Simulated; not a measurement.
# Bands, cutoff and cost in G0W0 for GaS (layers cut from the bulk crystal)

Aim: see how the G0W0 gap of GaS (layers cut from the bulk crystal) on PBEsol moves with empty bands and screening cutoff, and what each rung costs.

Calculated with an electronic-structure code; G0W0 on PBEsol, plane waves, PAW; PAW set soft_1.

**1. The starting structure**

The cell holds 4 atoms: 2 S and 2 Ga. Its edges and angles: a = 3.548 Å, b = 3.548 Å, c = 32.400 Å, α = 90.0°, β = 90.0°, γ = 120.0°. It derives from GaS. Vacuum lies along c.

Structure file:

```cif
data_structure
_symmetry_space_group_name_H-M 'P 1'
_symmetry_Int_Tables_number 1
_cell_length_a 3.5480
_cell_length_b 3.5480
_cell_length_c 32.4000
_cell_angle_alpha 90.000
_cell_angle_beta 90.000
_cell_angle_gamma 120.000
_cell_volume 353.23
loop_
_atom_site_label
_atom_site_type_symbol
_atom_site_fract_x
_atom_site_fract_y
_atom_site_fract_z
_atom_site_occupancy
S1 S 0.76195 0.23805 0.42895 1
Ga2 Ga 0.09528 0.90472 0.46265 1
Ga3 Ga 0.09528 0.90472 0.53735 1
S4 S 0.42862 0.57138 0.57105 1
```

The structure was relaxed with PBEsol-D3(BJ). The runs that relaxed it are not among those shown. The Coulomb interaction is cut off across the vacuum.

**2. 118 empty bands, screening to 28 eV**

G0W0 replaces the xc potential by the self-energy, built once from these orbitals. Only a window of levels is corrected, while the sums run over the empty bands that the input names. This step takes PAW set soft_1 files.

input.yaml

```yaml
crystal:
  lattice:
    - [3.5480362344, 0.0, 0.0]
    - [-1.7740181172, 3.0726895126, 0.0]
    - [0.0, 0.0, 32.4]
  atoms:
    - { symbol: S, position: [0.7619484642, 0.2380515358, 0.4289534017] }
    - { symbol: Ga, position: [0.0952817975, 0.9047182025, 0.4626543761] }
    - { symbol: Ga, position: [0.0952817975, 0.9047182025, 0.5373456239] }
    - { symbol: S, position: [0.4286151308, 0.5713848692, 0.5710465983] }
  periodic: [true, true, false]
kpoints:
  mp_grid: { grid: [6, 6, 1] }
hamiltonian:
  xc: pbesol
  pseudopotentials: { kind: paw, paw: { folder: soft_1 }, xc_functional: pbe }
scf:
  occupations: { method: fixed }
gw:
  n_empty_bands: 118
  ecut_chi: 28
  qp_bands: [v2, c2]
  qp_kpoints: band_edges
  screening: { model: contour_deformation }
```

Run with:

```sh
> dft run input.yaml --threads 4 --pin off --max-ram 17510MiB --backend cpu --events-out ev --progress --plain --runs-dir out
```

Numbers of over 12 decimals in the logs are rounded to 6 here.

Log:

```text
Engine: dft, aarch64-unknown-linux-gnu
Pseudopotentials: kind: paw
Pseudopotential: S, paw, valence charge 6, recommended cutoff 420 eV (normal), soft_1/S.paw
Pseudopotential: Ga, paw, valence charge 13, recommended cutoff 420 eV (normal), soft_1/Ga.paw
Functional definition: PBEsol
  exchange = pbesol_x
  correlation = pbesol_c
Crystal: 4 atoms, lattice volume = 353.225 Å³
Basis set: ecut = 420 eV, 6811 PW (Γ)
Bands: 23, of which v1, the nominal top of the filled ones, is band 19 counted from 1 (18 counted from 0)
Symmetry: 12 space group operations
Space group: P-3m1 (ITA 164), of the structure as read, at distance tolerance 7.1e-5 Å
k-points: 7 of 36
Non-local potential: S, projectors of the file, l = 0: 2, l = 1: 2, l = 2: 1
Non-local potential: Ga, projectors of the file, l = 0: 2, l = 1: 2, l = 2: 3, l = 3: 1
PAW form: soft (Blöchl's): semilocal exchange-correlation on the pseudo side does not see the compensation charge
PAW frozen core: S, regenerated for the run's functional, and the local potential with it (the file was generated under x = pbe(κ = 0.804, μ = 0.219515), c = pbe(β = 0.066725))
PAW frozen core: Ga, regenerated for the run's functional, and the local potential with it (the file was generated under x = pbe(κ = 0.804, μ = 0.219515), c = pbe(β = 0.066725))
PAW one-centre angular grid: S, 110 points (default); XC on 64 Gauss nodes
PAW one-centre angular grid: Ga, 590 points (default); XC on 64 Gauss nodes
Initial density: superposition of atomic densities (neutral atoms: chi_scale 0, normalization atom)
Initial wavefunctions: pseudopotential atomic-orbital guess
Functional: x = pbesol(κ = 0.804, μ = 0.123457), c = pbesol(β = 0.046)
SCF iter   1: F=—  HF=-9259.193004 eV  |F-HF|=—  |Δ(HF+E_count)|=         —  Δρ=2.07e-2  dr2=1.57e0  ethr=3.10e-3  ⟨swp⟩=7.0  Hψ=870  notcnv=0  defer=14
preconditioner: auto → Resta (q_TF=auto, 1.882 Å⁻¹)  ε∞=1.8  [insulator: Δε(μ)=2.817 eV  Ē_g=13.769 eV  n_scr=18 (ndim 8)  ℏωp=12.2 eV  f_vac=0.737  ε∞_Penn≈1.8  vacuum switching on, ρ_ref=1.4e-2 e/Å³]
SCF iter   2: F=—  HF=-9258.817527 eV  |F-HF|=—  |Δ(HF+E_count)|=   3.75e-1  Δρ=1.11e-2  dr2=3.34e-1  ethr=3.10e-3  ⟨swp⟩=4.1  Hψ=427  notcnv=0  defer=14
SCF iter   3: F=—  HF=-9258.794503 eV  |F-HF|=—  |Δ(HF+E_count)|=   2.30e-2  Δρ=4.59e-3  dr2=1.06e-1  ethr=8.80e-4  ⟨swp⟩=3.7  Hψ=350  notcnv=0  defer=14
SCF iter   4: F=—  HF=-9258.778135 eV  |F-HF|=—  |Δ(HF+E_count)|=   1.64e-2  Δρ=1.42e-3  dr2=5.24e-3  ethr=2.78e-4  ⟨swp⟩=4.0  Hψ=404  notcnv=0  defer=14
SCF iter   5: F=—  HF=-9258.778136 eV  |F-HF|=—  |Δ(HF+E_count)|=   1.74e-6  Δρ=1.86e-4  dr2=9.48e-5  ethr=1.38e-5  ⟨swp⟩=3.0  Hψ=322  notcnv=0  defer=14
SCF iter   6: F=—  HF=-9258.778179 eV  |F-HF|=—  |Δ(HF+E_count)|=   4.28e-5  Δρ=8.04e-5  dr2=1.26e-5  ethr=2.49e-7  ⟨swp⟩=3.0  Hψ=389  notcnv=0  defer=14
SCF iter   7: F=—  HF=-9258.778177 eV  |F-HF|=—  |Δ(HF+E_count)|=   2.51e-6  Δρ=2.07e-5  dr2=2.27e-6  ethr=3.31e-8  ⟨swp⟩=2.7  Hψ=370  notcnv=0  defer=14
SCF iter   8: F=—  HF=-9258.778177 eV  |F-HF|=—  |Δ(HF+E_count)|=   6.40e-7  Δρ=7.20e-6  dr2=2.14e-7  ethr=5.97e-9  ⟨swp⟩=2.9  Hψ=337  notcnv=0  defer=14
SCF iter   9: F=-9258.778177 eV  HF=-9258.778177 eV  |F-HF|=1.58e-8  |Δ(HF+E_count)|=   2.74e-8  Δρ=2.08e-6  dr2=2.72e-8  ethr=2.63e-10  ⟨swp⟩=14.4  Hψ=1007  notcnv=0
SCF 1 converged in 9 iterations: F = -9258.778177 eV  dr2 = 2.72e-8
  greatest PAW one-centre occupation: 0.995 electrons in one spin orbital (limit 2), on the Ga atom at site 2 (counted from 0), in its partial waves of l = 2
NSCF: frozen V_eff on 7 k-points
G₀W₀ screening: q 1/7
[... further progress lines ...]
SCF converged after 9 iterations
Free energy (F): -9258.778177 eV
Harris-Foulkes:  -9258.778177 eV  (|F-HF|=1.58e-8)
Internal energy: -9258.778177 eV  (E = F + TS)
E sigma→0 (E₀):  -9258.778177 eV
Fermi energy:    -6.270375 eV
--- Per-component energies (eV) ---
  E_band       = -610.168776
  E_kinetic    = 435.070021
  E_local      = -76873.757029  (includes V_loc(G=0)·N_el)
  E_nonlocal   = -114.525388
  E_hartree    = 38526.784198
  E_xc         = -301.515720
  E_vxc        = -276.972081  (∫ρ·V_xc dr)
  E_paw        = -5088.725273  (= ΣΔE_a)
  E_vpaw       = -833.532044  (= ΣTr[D̂ρ^β])
  E_aug_tail   = -0.000409  (compensation charges beyond the density's cutoff)
  E_ewald      = 34156.041565
  E_core_change = 1.849857  (= ΣΔE_core)
  E_smearing   = -0.000000  (= −TS)
  E_closure    = 0.000000  (closes the sum)
  Σ components = -9258.778177   (vs F -9258.778177, Δ=0.00e0)
--- Band table (eV; the first three rows and the last of 7) ---
  k-point 0: bands = [... 15 lower, -7.0130, -6.9396, -6.9396, -6.3803, -3.5581, -2.4544, -0.8058, -0.8058]
  k-point 1: bands = [... 15 lower, -8.3692, -7.4441, -7.3044, -6.2704, -2.7130, -1.9362, -1.4144, -0.3748]
  k-point 2: bands = [... 15 lower, -8.5950, -8.1202, -7.9120, -6.6440, -3.4551, -2.8085, -2.2140, -0.1754]
  k-point 6: bands = [... 15 lower, -10.3727, -8.1901, -8.1901, -7.6742, -2.8478, -2.8478, -2.2463, 1.2267]
--- G₀W₀: contour deformation, 5 samples at zero and on the imaginary axis and 2 off it, 36 q-points, 118 empty bands' worth ---
  eigenvalues of the whole cell's RPA ε∞ on this k-mesh (on a slab, of 1 + 4πα/V) = 1.1881, 2.4518, 2.4518; static W/v taken at q = 0 is 0.578806
  gw.qp_kpoints: band_edges: 7 of 7 stored k-points solved, in 1 pass; an edge of the gap read off the rows below is read off those points alone
    ik  band        ε_KS         Σx   Σc(E_QP)       V_xc       Z   E_QP_lin       E_QP  E_QP is
     0    18     -6.9396   -19.3155     2.3679   -16.6650  0.7690    -7.2235    -7.2222  root
     0    19     -6.3803   -16.4210     1.9385   -14.0642  0.7732    -6.8015    -6.7986  root
     0    20     -3.5581    -9.9248    -3.1371   -14.3982  0.7978    -2.1935    -2.2218  root
     0    21     -2.4544    -8.8869    -3.4732   -13.7551  0.7948    -1.0227    -1.0593  root
     1    18     -7.3044   -19.0729     2.4492   -16.3089  0.7656    -7.6208    -7.6191  root
     1    19     -6.2704   -16.6836     1.9557   -14.3674  0.7742    -6.6328    -6.6308  root
     1    20     -2.7130    -9.5032    -3.2694   -14.1766  0.7903    -1.2723    -1.3090  root
     1    21     -1.9362    -9.0058    -3.4624   -13.9043  0.7814    -0.4530    -0.5002  root
     2    18     -7.9120   -18.8054     2.6188   -15.8205  0.7590    -8.2807    -8.2781  root
     2    19     -6.6440   -16.8758     2.0237   -14.5350  0.7715    -6.9628    -6.9612  root
     2    20     -3.4551    -8.0875    -3.0734   -12.2153  0.7960    -2.3832    -2.4007  root
     2    21     -2.8085    -9.2526    -3.2138   -13.8964  0.7882    -1.3404    -1.3787  root
     3    18     -8.1718   -18.7144     2.6971   -15.6332  0.7560    -8.5590    -8.5559  root
     3    19     -7.1988   -16.8466     2.2382   -14.2438  0.7637    -7.5659    -7.5634  root
     3    20     -3.5912    -8.4889    -2.9531   -12.3688  0.7935    -2.6514    -2.6644  root
     3    21     -3.4036    -9.2162    -3.0681   -13.6627  0.7930    -1.9933    -2.0253  root
     4    18     -8.3684   -18.0949     2.6577   -15.0384  0.7517    -8.7708    -8.7671  root
     4    19     -6.3852   -17.0207     2.0109   -14.6987  0.7733    -6.6977    -6.6962  root
     4    20     -2.4649    -8.2092    -3.2307   -12.5613  0.7878    -1.3193    -1.3435  root
     4    21     -2.1217   -10.5043    -3.3778   -15.4774  0.7767    -0.4669    -0.5264  root
     5    18     -8.2650   -17.8600     2.9524   -14.4303  0.7341    -8.7497    -8.7423  root
     5    19     -7.0627   -16.8062     2.1337   -14.3388  0.7683    -7.3984    -7.3964  root
     5    20     -3.1528    -8.0660    -3.0704   -12.1225  0.7908    -2.1506    -2.1667  root
     5    21     -2.4697    -9.8948    -3.2405   -14.5773  0.7834    -0.9843    -1.0277  root
     6    18     -8.1901   -17.7903     2.9256   -14.3820  0.7346    -8.6802    -8.6727  root
     6    19     -7.6742   -15.9757     2.0370   -13.5984  0.7720    -8.0166    -8.0146  root
     6    20     -2.8478    -7.4782    -3.1897   -11.6107  0.7892    -1.8894    -1.9050  root
     6    21     -2.8478    -7.4782    -3.1897   -11.6107  0.7892    -1.8894    -1.9050  root
```

Run time: 24 s. Hardware: 4 threads of Arm Neoverse V2, shared host; peak memory 0.86 GiB.

Numbers from this step:

* bands summed: 137
* plane waves in the screening matrix: 141
* q-points in the mesh: 36
* G0W0 gap on the mesh: 3.966 eV
* k of the valence top: 0, 0.1667, 0
* k of the conduction bottom: 0, -0.5, 0
* starting gap on the mesh: 2.679 eV
* Z at the valence top: 0.7742
* Z at the conduction bottom: 0.7935
* least direct G0W0 gap on the computed points: 4.560 eV

The gap on the mesh goes from 2.68 eV to 3.97 eV, a correction of +1.29 eV. Between the two edge states, bare exchange in place of the xc potential would open the gap by 6.20 eV, and correlation takes back 4.91 eV.

**3. 283 empty bands, screening to 50 eV**

Another rung: the empty bands reach about as high as the screening cutoff, so the two stay in balance.

Edit input.yaml of step 2 so:

```diff
@@ -18,5 +18,6 @@
   occupations: { method: fixed }
+  convergence: { dr2_threshold: 1.0e-10 }
 gw:
-  n_empty_bands: 118
-  ecut_chi: 28
+  n_empty_bands: 283
+  ecut_chi: 50.0
   qp_bands: [v2, c2]
```

Log:

```text
[...]
Crystal: 4 atoms, lattice volume = 353.225 Å³
Basis set: ecut = 420 eV, 6811 PW (Γ)
Bands: 23, of which v1, the nominal top of the filled ones, is band 19 counted from 1 (18 counted from 0)
[... 1 set-up line as in the run before ...]
[...]
k-points: 7 of 36
[...]
SCF iter   1: F=—  HF=-9259.193004 eV  |F-HF|=—  |Δ(HF+E_count)|=         —  Δρ=2.07e-2  dr2=1.57e0  ethr=3.10e-3  ⟨swp⟩=7.0  Hψ=870  notcnv=0  defer=14
[...]
SCF iter  11: F=-9258.778177 eV  HF=-9258.778177 eV  |F-HF|=0.00e0  |Δ(HF+E_count)|=  1.09e-10  Δρ=4.19e-8  dr2=5.12e-12  ethr=1.00e-12  ⟨swp⟩=14.7  Hψ=1092  notcnv=0
SCF 1 converged in 11 iterations: F = -9258.778177 eV  dr2 = 5.12e-12
[...]
NSCF: frozen V_eff on 7 k-points
G₀W₀ screening: q 1/7
[... further progress lines ...]
SCF converged after 11 iterations
Free energy (F): -9258.778177 eV
[...]
Internal energy: -9258.778177 eV  (E = F + TS)
E sigma→0 (E₀):  -9258.778177 eV
Fermi energy:    -6.270249 eV
[...]
--- Band table (eV; the first three rows and the last of 7) ---
  k-point 0: bands = [... 15 lower, -7.0128, -6.9395, -6.9395, -6.3802, -3.5579, -2.4543, -0.8057, -0.8057]
  k-point 1: bands = [... 15 lower, -8.3691, -7.4440, -7.3042, -6.2702, -2.7128, -1.9361, -1.4143, -0.3747]
  k-point 2: bands = [... 15 lower, -8.5949, -8.1201, -7.9119, -6.6439, -3.4550, -2.8084, -2.2138, -0.1753]
  k-point 6: bands = [... 15 lower, -10.3726, -8.1900, -8.1900, -7.6740, -2.8476, -2.8476, -2.2462, 1.2268]
[...]
0    18     -6.9395   -19.3155     2.1242   -16.6650  0.7608    -7.4703    -7.4658  root
     0    19     -6.3802   -16.4210     1.7135   -14.0641  0.7661    -7.0303    -7.0235  root
     0    20     -3.5579    -9.9247    -3.3678   -14.3981  0.7906    -2.4342    -2.4523  root
     0    21     -2.4543    -8.8869    -3.7281   -13.7551  0.7892    -1.2915    -1.3141  root
     1    18     -7.3042   -19.0729     2.2097   -16.3089  0.7579    -7.8638    -7.8585  root
     1    19     -6.2702   -16.6835     1.7067   -14.3674  0.7668    -6.8855    -6.8796  root
     1    20     -2.7128    -9.5032    -3.5378   -14.1765  0.7837    -1.5552    -1.5773  root
     1    21     -1.9361    -9.0058    -3.7460   -13.9043  0.7757    -0.7550    -0.7837  root
[...]
6    18     -8.1900   -17.7903     2.7292   -14.3820  0.7289    -8.8854    -8.8691  root
     6    19     -7.6740   -15.9757     1.7500   -13.5984  0.7664    -8.3083    -8.3014  root
     6    20     -2.8476    -7.4781    -3.3754   -11.6107  0.7855    -2.0810    -2.0905  root
     6    21     -2.8476    -7.4781    -3.3754   -11.6107  0.7855    -2.0810    -2.0905  root
```

Run time: 69 s. Hardware: 4 threads; peak memory 1.8 GiB; 4.4 min of CPU time.

Numbers from this step:

| Item | Value |
| --- | --- |
| bands summed | 302 |
| plane waves in the screening matrix | 265 |
| q-points in the mesh | 36 |
| G0W0 gap on the mesh | 4.033 eV |
| k of the valence top | 0, 0.1667, 0 |
| k of the conduction bottom | 0, -0.5, 0 |
| starting gap on the mesh | 2.679 eV |
| Z at the valence top | 0.7668 |
| Z at the conduction bottom | 0.7889 |
| least direct G0W0 gap on the computed points | 4.571 eV |

Against the run with 6×6×1 mesh, 118 empty bands, screening to 28 eV, PAW set soft_1 files, the gap moves by +0.07 eV.

**4. The runs together**

Times are wall times on 4 threads of Arm Neoverse V2, shared host, good to a factor of about two.

| mesh | files | frequency | bands summed | cutoff (eV) | start (eV) | G0W0 (eV) | time | host memory (GiB) |
| --- | --- | --- | --- | --- | --- | --- | --- | --- |
| 6×6×1 | PAW set soft_1 | contour deformation | 137 | 28 | 2.679 | 3.966 | 24 s | 0.86 |
| 6×6×1 | PAW set soft_1 | contour deformation | 302 | 50 | 2.679 | 4.033 | 69 s | 1.8 |

How the two edges are built up, in eV (the quasiparticle level is the starting level plus Σx plus Σc less Vxc):

| run | edge | start | Σx | Σc | Vxc | Z | QP |
| --- | --- | --- | --- | --- | --- | --- | --- |
| 137 bands | valence top | -6.27 | -16.68 | 1.96 | -14.37 | 0.77 | -6.63 |
| 137 bands | conduction bottom | -3.59 | -8.49 | -2.95 | -12.37 | 0.79 | -2.66 |
| 302 bands | valence top | -6.27 | -16.68 | 1.71 | -14.37 | 0.77 | -6.88 |
| 302 bands | conduction bottom | -3.59 | -8.49 | -3.14 | -12.37 | 0.79 | -2.85 |

**5. Summary of results**

- 137 bands, 28 eV: 3.966 eV
- 302 bands, 50 eV: 4.033 eV
- estimated limit in bands and cutoff: 4.09 eV
- mesh and start: 6×6×1, PBEsol

**Reading.** A line in one over the bands through the two rungs gives 4.09 eV, +0.06 eV from the top rung; with two points alone it is an unchecked estimate. The rungs stand 0.12 eV (137 bands) and 0.06 eV (302 bands) from it. From 137 to 302 bands the gap moves by +0.07 eV while the time grows 2.8-fold. Σc changes by −0.25 eV at the valence top and −0.18 eV at the conduction bottom, so the levels themselves move more than the gap between them. The mesh in the plane is coarse for a sheet; gap and any exciton binding can still move on denser ones. The many-body steps are scalar-relativistic: spin-orbit coupling is not in them.

[Paths, hosts, dates, memory and timing lines, banners, echoed tables and standing remarks are left out of the program output.]

[Logs are printed without paths, hosts, clocks, repeated set-up lines and the standing remarks that a program may print on its own settings, such as how far it seeks lower states.]

[Runs of the session that timed out or met a known fault of the program may be left out.]

[Cells called generated may have been cut or substituted from an entry of the Crystallography Open Database or the Materials Project.]

[Hosts, paths, dates, database ids (printed as entryN), source tags and the programs' standing remarks are cut or masked in the printed files.]
